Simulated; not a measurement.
# The antisite N_Al in AlN (P6_3mc) at charge −1, part 2 of 3

Wanted: the geometry of N_Al at charge −1 in AlN (P6_3mc), and the states that it brings. We take a cell of 72 host atoms with 1 Al taken out and 1 N put in.

Plane-wave PAW DFT, r2SCAN and PBEsol; relaxation and single points of a defect supercell at fixed charge in a uniform background.

So far: Starting point; Relaxation, r2SCAN.

## (2) Relaxation, r2SCAN (continued)

Level of this step: plane-wave PAW DFT, r2SCAN; relaxation of all atoms of a defect supercell at fixed charge in a uniform background; PAW set soft_1.

Step by step:

```csv
step,energy less that of the first step (eV),largest force component (eV/Å)
1,0.0000,3.6073
2,-2.2836,2.0355
3,-3.2224,0.4829
4,-3.2854,0.6125
5,-3.3434,0.8274
6,-3.5774,0.6374
7,-3.4218,3.5578
8,-3.7375,0.9043
9,-3.8397,0.2321
10,-3.8532,0.5998
11,-3.8903,0.2238
12,-3.9078,0.5463
13,-3.9283,0.2636
14,-3.9137,0.3961
15,-3.9333,0.1667
16,-3.9332,0.1650
17,-3.9381,0.0567
18,-3.9386,0.0332
19,-3.9380,0.0481
20,-3.9389,0.0214
21,-3.9389,0.0163
```

Relaxation steps 7, 14, 16, 19 were tried and not accepted.

The atoms that moved most (Å, from the sites as typed, ahead of the random displacement, the mean shift of all atoms taken out):

```csv
atom,dx,dy,dz,length
N34,0.440,-0.578,-0.017,0.727
N40,0.009,0.014,0.416,0.416
N11,-0.139,-0.086,-0.110,0.197
N43,0.000,0.171,-0.072,0.185
Al33,-0.032,0.032,-0.165,0.171
Al38,-0.016,0.024,-0.143,0.146
Al26,-0.015,-0.088,0.037,0.097
N36,-0.015,0.020,-0.079,0.083
```

The largest force component ends at 0.0163 eV/Å, within the tolerance of 0.02 eV/Å. The energy fell by 3.94 eV, counted from the randomly displaced start.

Neighbours of N34 at the end:

```csv
atom,distance (Å)
N35,1.304
N11,2.274
N40,2.444
Al26,2.460
N43,2.660
Al58,2.778
Al37,2.808
Al33,2.865
Al2,2.882
```

Among the atoms that came to bonding distance: N35–N34 1.30 Å (from 1.89).

## (3) Single point on the relaxed structure

The relaxed structure is kept and the sampling changed to a 2×2×2 shifted mesh. This run also reports how far each state near the gap is spread, and the spin density at the nuclei.

The sampling is now a 2×2×2 shifted mesh.

Input file qm1_M1.point/input.yaml:

```yaml
crystal:
  checkpoint: "../qm1_M1.relax.run"
  host: checkpoint
total_charge: -1
basis:
  ecutwfc: 500
  xc_grid: 2
hamiltonian:
  xc: r2scan
  pseudopotentials: { kind: paw, paw: { folder: soft_1 } }
kpoints:
  mp_grid: { grid: [2, 2, 2], shift: [0.5, 0.5, 0.5] }
magnetization:
  spin_polarized: true
  initial_magnetization: 1
  spin_locking: { lock_magnetization: hard }
scf:
  occupations: { method: fermi_dirac, width: 0.01 }
  max_iter: 60
output:
  forces: true
  eigenvalues: true
  charged_corrections:
    epsilon: [4.49, 4.49, 4.72]
    static_epsilon: [8.15, 8.15, 9.65]
    defect_position: [0.444444, 0.555556, 0.499602]
  eigenstates: { localisation: true }
  populations: true
  efg: {}
  band_densities: [{ bands: [v1, v1] }, { bands: [c1, c1] }]
  write_density: true
  write_potential: true
  volumetric_format: npy
checkpoint:
  read: "../qm1_M1.relax.run"
  write: "../qm1_M1.point.run"
  compress: false
  write_wavefunctions: false
  write_every: 100000
```

Started as:

```bash
> dft run input.yaml --threads 4 --pin off --max-ram 7536MiB --backend cpu --events-out ev --progress --plain --runs-dir out
```

Numbers of over 12 decimals in the logs are rounded to 6 here.

The log of the run:

```text
[...]
crystal.checkpoint: the structure is that of <dir>, a `relax` run, at its step 21: its result, under r2scan at a charge of -1 e; 72 atoms read, 0 with a starting moment; crystal.structure_sha256 for this input is
[...]
Crystal: 72 atoms, lattice volume = 748.907 Å³
Basis set: ecut = 500 eV, 18913 PW (Γ), exchange–correlation on 144×144×150 points (8 copies of the dense FFT grid, shifted against one another)
Bands: 218, of which v1, the nominal top of the filled ones, is band 146 counted from 1 (145 counted from 0)
Symmetry: 1 space group operations
[...]
k-points: 4 of 8 (time reversal used)
[...]
Stability of the state it starts from, as read at its close in the collinear treatment: not read, because the mixer in use, unlike msr1, does not test its closes by its own steps (another_mixer); its run was given moments
Starting moments: Σ|m| = 1 μB on 72 of 72 sites; this step starts from the density that it was given
[...]
SCF iter  10: F=-33250.611892 eV  HF=-33250.611892 eV  |F-HF|=1.88e-8  |Δ(HF+E_count)|=   1.36e-7  Δρ=1.06e-6 (↑1.06e-6 ↓9.23e-7)  dr2=1.06e-8  dr2_τ=1.78e-10  dr2_m=8.04e-10  M=1.000 μB ∫|m|=1.354 μB  ethr=2.07e-11  ⟨swp⟩=8.4  Hψ=9778  notcnv=0
SCF 1 converged in 10 iterations: F = -33250.611892 eV  dr2 = 1.06e-8
[...]
this state was not tested for a lower state beside it, because the mixer in use, unlike msr1, does not test its closes by its own steps (another_mixer; see scf.mixing.algorithm and scf.lower_state_search)
SCF converged after 10 iterations
Magnetization: 1.0000 μB (146.0000 up, 145.0000 down)
Absolute magnetization: 1.3566 μB (∫|ρ↑−ρ↓|, with the PAW one-centre terms)
[...]
Per-site moments (μB) at R_I (Å): [(5.0741642613468075e-5, 0.772533), (0.000649053, 0.751709), (0.00141308, 0.766734), [... 69 left out ...]
Free energy (F): -33250.611892 eV
[...]
Internal energy: -33250.611892 eV  (E = F + TS)
E sigma→0 (E₀):  -33250.611892 eV
Fermi energy:    8.860998 (↑ 8.860998, ↓ 8.942232) eV
[...]
--- Forces (eV/Å), atoms counted from 1 ---
  atom   1  Al     0.02410187    -0.01887769    -0.02415476
  atom   2  Al    -0.01825542    -0.00566362    -0.01060518
  [... 7 atoms left out ...]
  atom  10  Al    -0.04960351     0.02900318    -0.00149419
  atom  11  N      0.04687834    -0.05880131     0.02899979
  [... 1 atom left out ...]
  atom  13  Al     0.04168103    -0.00217044     0.00208767
  [... 20 atoms left out ...]
  atom  34  N     -0.01237055     0.01276928    -0.10493503
  atom  35  N     -0.03451378     0.01133845     0.06307290
  [... 4 atoms left out ...]
  atom  40  N     -0.03750480     0.02403965     0.07438045
  atom  41  Al     0.03046010    -0.00312560    -0.02529938
  atom  42  Al    -0.01310394     0.01859827    -0.01975264
  atom  43  N      0.02778148     0.00224829     0.01655162
  [... 29 atoms left out ...]
  max |Σ_I F_I| component: 9.94e-3 eV/Å
--- PAW observables at the nuclei: V_zz in 10²¹ V/m², potentials from the cell's mean, atoms counted from 1 ---
  [... 2 lines on atoms farther from the defect left out ...]
  atom   2  Al V_zz =    -1.748180   η = 0.4433   by run symmetry: allowed
            electrostatic potential = -1231.085211 V   contact ρ = 10108.347453 e/Å³   contact ρ_s (e/Å³): all electrons +0.036843, valence +0.036226
  [... 14 lines on atoms farther from the defect left out ...]
  atom  10  Al V_zz =    -2.057080   η = 0.5543   by run symmetry: allowed
[...]
atom  11  N  V_zz =    +3.813629   η = 0.2083   by run symmetry: allowed
[...]
atom  13  Al V_zz =    -2.209644   η = 0.4867   by run symmetry: allowed
[...]
atom  34  N  V_zz =    +9.297354   η = 0.3344   by run symmetry: allowed
[...]
atom  35  N  V_zz =    -3.382560   η = 0.9991   by run symmetry: allowed
[...]
atom  40  N  V_zz =    +1.074356   η = 0.0618   by run symmetry: allowed
[...]
atom  41  Al V_zz =    -2.138406   η = 0.1376   by run symmetry: allowed
[...]
atom  42  Al V_zz =    -2.905448   η = 0.1580   by run symmetry: allowed
[...]
atom  43  N  V_zz =    -0.687134   η = 0.7675   by run symmetry: allowed
[...]
F Makov-Payne    = n/a  (the rows are of the electrons' constant alone; dft place-levels tells what screens the charge)
[...]
--- Band table (eV; the first three rows and the last of 8) ---
[...]
[... further k-points left out ...]
--- Löwdin populations: 72 sites ---
  site symbol       q [e]    m [muB]
     0     Al      1.8704     0.0001
     1     Al      1.8690     0.0044
  [... 7 atoms left out ...]
     9     Al      1.8714     0.0018
    10      N      5.9546    -0.1038
  [... 1 atom left out ...]
    12     Al      1.8603     0.0009
  [... 20 atoms left out ...]
    33      N      5.0128     0.7957
    34      N      5.5232     0.1456
  [... 4 atoms left out ...]
    39      N      6.0353    -0.0164
    40     Al      1.8800    -0.0003
    41     Al      1.8778    -0.0006
    42      N      6.0756     0.0853
  [... 29 atoms left out ...]
  spilling = 0.008608 (of n_electrons = 291.000000)
--- Band densities, each state counted as filled ---
  window                                       electrons  max residual (eV)  cut levels
  bands: [v1, v1]                    1.000000 + 1.000000             1.0e-4           0
  bands: [c1, c1]                    1.000000 + 1.000000             9.4e-5           0
```

Wall time 4 min (4 threads of Intel Xeon Platinum 8259CL at 2.50GHz (Skylake/Cascade Lake), shared host); peak memory 4.6 GiB.

The column dr2 measures how far the density is from self-consistency, as an energy; F and HF (Harris–Foulkes) agree once it is small.

Under r2SCAN at a 2×2×2 shifted mesh the largest force component on this structure is 0.10 eV/Å, so it isn't at rest in these settings.

States next to the filling edge at the first k-point, on the run's own zero (eigenstates.tsv). The participation number counts the atoms that a state is spread over, of 72; bands count from 0.

```csv
spin,band,energy (eV),occupation,participation,largest share on,share
down,139,6.454,1.00,32.8,N43,0.10
down,140,6.518,1.00,18.4,N43,0.18
down,141,6.599,1.00,13.4,N43,0.23
down,142,6.989,1.00,7.1,N11,0.33
down,143,7.671,1.00,3.2,N43,0.54
down,144,7.941,1.00,5.8,N40,0.34
down,145,9.935,0.00,3.7,N34,0.48
down,146,10.203,0.00,3.1,N34,0.54
down,147,12.756,0.00,63.4,Al58,0.03
down,148,12.860,0.00,66.4,Al33,0.02
down,149,12.907,0.00,64.0,N7,0.03
up,140,6.499,1.00,25.7,N43,0.13
up,141,6.574,1.00,16.0,N43,0.20
up,142,6.967,1.00,9.5,N11,0.25
up,143,7.173,1.00,7.2,N43,0.26
up,144,7.932,1.00,5.6,N40,0.35
up,145,8.288,1.00,4.8,N43,0.32
up,146,9.412,0.00,4.5,N34,0.40
up,147,12.746,0.00,63.5,Al58,0.03
up,148,12.844,0.00,66.2,Al58,0.02
up,149,12.902,0.00,64.1,N7,0.03
up,150,12.992,0.00,62.7,Al22,0.03
```

Under r2SCAN at the first k-point of a 2×2×2 shifted mesh, the highest filled state is spin up, spread over 5 of 72 atoms, and the lowest empty one, 1.12 eV above it, is spin up, spread over 5 of 72 atoms.

Löwdin populations of the atoms near the centre, and their excess over far atoms of the same element, which can also hold differences between inequivalent host sites (the log counts sites from 0):

```csv
atom,distance from the centre (Å),electrons,excess
N34,0.72,5.013,-1.064
N35,1.90,5.523,-0.554
N11,2.08,5.955,-0.123
N43,2.08,6.076,-0.002
N40,2.32,6.035,-0.042
Al41,3.05,1.880,0.010
Al10,3.07,1.871,0.001
Al42,3.07,1.878,0.007
```

The largest moments in the atoms' spheres: N34 0.38, N11 -0.07, N35 0.07, N43 0.06, N27 0.01, N40 -0.01 μB.

Contact couplings A = (2/3) μ0 ge μB gN μN ρs / (2S h), for each element's most abundant magnetic isotope:

```csv
atom,isotope,distance from the centre (Å),contact spin density (e/Å³),A (MHz)
Al26,27Al,3.17,0.324,56.0
N34,14N,0.72,0.637,30.5
Al33,27Al,3.18,0.158,27.2
Al58,27Al,3.14,0.134,23.1
N43,14N,2.08,0.345,16.5
N11,14N,2.08,-0.183,-8.8
Al2,27Al,3.08,0.0368,6.4
Al9,27Al,3.09,0.0273,4.7
Al66,27Al,3.09,-0.0252,-4.3
N27,14N,4.75,0.0868,4.2
```

Spin density in the bc plane at fractional x = 0.444, through the centre, with atoms of Al and N within 0.45 Å of it.

Values in units of 1e-1 e/Å³, 13 rows by 16 columns, each cell a mean:
```
 0.0  0.0  0.0  0.0  0.0  0.0  0.0  0.0  0.0  0.0  0.0  0.0  0.0  0.0  0.0  0.0
 0.0  0.0  0.0  0.0  0.0  0.0  0.0  0.0  0.0  0.0  0.0  0.0  0.0  0.0  0.0  0.0
 0.0  0.0  0.0  0.0  0.0  0.0  0.0  0.0 -0.1 -0.1  0.0  0.0  0.0  0.0  0.0  0.0
 0.0  0.0  0.0  0.0  0.0  0.0  0.0  0.0  0.0 -0.1  0.0  0.0  0.0  0.0  0.0  0.0
 0.0  0.0  0.0  0.0  0.0  0.0  0.1  0.0  0.0  0.0  0.0  0.0  0.0  0.0  0.0  0.0
 0.0  0.0  0.0  0.0  0.0  0.0  0.9  2.1  0.3  0.1  0.0  0.0  0.0  0.0  0.0  0.0
 0.0  0.0  0.0  0.0  0.0 -0.1  1.6  5.8  4.4  0.7  0.0  0.0  0.0  0.0  0.0  0.0
 0.0  0.0  0.0  0.0  0.2  0.1  0.0  0.4  0.9  0.2  0.0  0.0  0.0  0.0  0.0  0.0
 0.0  0.0  0.0  0.0  0.0  0.0  0.0  0.0  0.0  0.0  0.0  0.0  0.0  0.0  0.0  0.0
 0.0  0.0  0.0  0.0  0.0  0.0  0.0  0.0  0.0  0.0  0.0  0.0  0.0  0.0  0.0  0.0
 0.0  0.0  0.0  0.0  0.0  0.0  0.0  0.0  0.0  0.0  0.0  0.0  0.0  0.0  0.0  0.0
 0.0  0.0  0.0  0.0  0.0  0.0  0.0  0.0  0.0  0.0  0.0  0.0  0.0  0.0  0.0  0.0
 0.0  0.0  0.0  0.0  0.0  0.0  0.0  0.0  0.0  0.0  0.0  0.0  0.0  0.0  0.0  0.0
```
Columns run along b (9.3 Å), rows up along c (10.0 Å). Atoms in or near the plane, at fractional coordinates: Al at (0.21, 0.50), N at (0.22, 0.19), Al at (0.22, 0.00), N at (0.22, 0.69), N at (0.48, 0.50), N at (0.56, 0.18), Al at (0.56, 0.99), N at (0.56, 0.73), Al at (0.89, 0.50), N at (0.89, 0.19), Al at (0.89, 0.00), N at (0.89, 0.69).

Electrostatic potential energy in the bc plane at fractional x = 0.444, through the centre, with atoms of Al and N within 0.45 Å of it. With pseudopotentials it is smooth inside the atoms' cores, unlike the true potential.

Ten even steps from '_' (-38 eV) to '@' (14 eV), each cell a mean:
```
%%%%%%##**%%%%**##%%%%%%**##@@@@**##%%%%%%**##%%##**
%%@@%%%%**++++**%%%%@@%%##********%%%%@@%%##**++**##
@@@@@@@@%%%%%%%%%%@@@@@@%%######%%%%@@@@@@%%%%%%%%%%
%%%%%%%%@@@@@@@@%%%%%%%%@@@@%%@@@@@@%%%%%%@@@@@@@@@@
%%####%%@@@@@@@@%%####%%%%%%**##%%%%####%%%%@@@@@@%%
##**##%%%%****%%%%##**####--__..**%%##**##%%##**##%%
######%%++..__==%%########::____++%%####%%##::__::##
%%%%%%%%==____--%%%%%%%%%%**==++%%@@%%%%%%**..__..##
@@@@@@%%##====##%%@@@@@@@@@@@@@@@@@@@@@@@@%%++--++%%
@@@@%%%%##****##%%@@@@@@@@@@@@@@@@@@@@@@@@%%##**##%%
%%@@%%##**##****##%%%%**==++%%@@@@@@@@@@%%********##
%%%%%%**##@@@@****%%##..____**@@@@@@@@@@##**@@@@##**
%%%%%%****%%%%**##%%##::__..**@@@@@@@@@@%%**%%@@##**
%%@@%%%%**++++**%%%%%%##**##@@@@@@@@@@@@%%##******##
@@@@@@%%%%%%%%%%%%%%%%%%@@@@@@@@@@@@@@@@@@%%%%%%%%%%
%%%%%%%%@@@@@@@@@@%%%%%%@@@@@@@@@@@@@@%%@@@@@@@@@@@@
%%####%%@@@@@@@@%%%%##%%%%@@@@@@@@%%####%%%%@@@@@@%%
##****%%%%****%%%%##**##%%%%####%%%%****##%%##**##%%
######%%++..__==####**####==..::**%%####%%##::__::##
%%%%%%%%==____--%%%%##%%##::____++%%%%%%%%**..__..##
@@@@@@%%##====##%%%%%%%%%%++::--##@@@@@@@@%%++--++%%
@@@@@@%%##****##%%%%@@@@%%%%####%%@@@@@@%%%%##**##%%
%%@@%%##********##%%@@%%##********%%@@@@%%****##****
%%%%%%****@@@@##**%%@@%%****@@%%**##%%%%##**%%@@%%++
```
Columns run along b (9.3 Å; values clipped at the 3rd and 97th percentile), rows up along c (10.0 Å). Atoms in or near the plane, at fractional coordinates: Al at (0.21, 0.50), N at (0.22, 0.19), Al at (0.22, 0.00), N at (0.22, 0.69), N at (0.48, 0.50), N at (0.56, 0.18), Al at (0.56, 0.99), N at (0.56, 0.73), Al at (0.89, 0.50), N at (0.89, 0.19), Al at (0.89, 0.00), N at (0.89, 0.69).

Valence density in the bc plane at fractional x = 0.444, through the centre, with atoms of Al and N within 0.45 Å of it. It is the smooth field of the valence electrons, not physical close to the nuclei.

Values in e/Å³, 13 rows by 16 columns, each cell a mean:
```
0.5 0.5 0.3 0.1 0.2 0.4 0.5 0.3 0.1 0.1 0.3 0.4 0.4 0.2 0.1 0.2
0.2 0.3 0.2 0.1 0.1 0.2 0.2 0.2 0.2 0.2 0.2 0.2 0.2 0.1 0.1 0.1
0.1 0.1 0.2 0.4 0.3 0.2 0.1 0.4 1.2 1.3 0.5 0.2 0.2 0.3 0.4 0.3
0.3 0.2 1.0 2.7 1.9 0.4 0.2 0.7 2.6 2.8 0.9 0.2 0.3 1.6 2.7 1.3
0.2 0.2 0.8 2.2 1.5 0.3 0.1 0.2 0.6 0.6 0.2 0.1 0.2 1.2 2.3 1.0
0.1 0.1 0.2 0.3 0.3 0.2 0.3 1.2 0.9 0.2 0.0 0.1 0.1 0.2 0.3 0.2
0.4 0.4 0.2 0.1 0.1 0.3 1.0 2.9 2.4 0.4 0.1 0.2 0.3 0.1 0.1 0.2
0.4 0.4 0.3 0.1 0.2 0.3 0.6 0.7 0.4 0.1 0.1 0.3 0.3 0.2 0.1 0.2
0.2 0.2 0.1 0.1 0.1 0.1 0.2 0.1 0.1 0.1 0.1 0.1 0.2 0.1 0.1 0.1
0.2 0.2 0.6 1.4 1.0 0.3 0.1 0.3 0.9 1.0 0.4 0.2 0.2 0.8 1.3 0.7
0.3 0.2 1.1 3.1 2.2 0.5 0.2 0.6 2.6 3.0 0.9 0.2 0.3 1.8 3.3 1.5
0.1 0.1 0.4 1.0 0.7 0.2 0.1 0.3 0.9 1.1 0.4 0.1 0.2 0.6 1.1 0.5
0.2 0.2 0.2 0.1 0.1 0.2 0.2 0.2 0.1 0.1 0.2 0.2 0.2 0.1 0.1 0.2
```
Columns run along b (9.3 Å), rows up along c (10.0 Å). Atoms in or near the plane, at fractional coordinates: Al at (0.21, 0.50), N at (0.22, 0.19), Al at (0.22, 0.00), N at (0.22, 0.69), N at (0.48, 0.50), N at (0.56, 0.18), Al at (0.56, 0.99), N at (0.56, 0.73), Al at (0.89, 0.50), N at (0.89, 0.19), Al at (0.89, 0.00), N at (0.89, 0.69).

(Part 2 of 3 ends here.)

[Logs are printed without paths, hosts, clocks, repeated set-up lines and the standing remarks that a program may print on its own settings, such as how far it seeks lower states.]

[Hosts, paths, dates, database ids (printed as entryN), source tags and the programs' standing remarks are cut or masked in the printed files.]

[A defect's name tells the site on which it was built; relaxed atoms can leave that site.]

[For some hosts the program warned that the k-mesh of the response run may be too coarse for force constants and the static dielectric constant; such warnings are not shown here.]
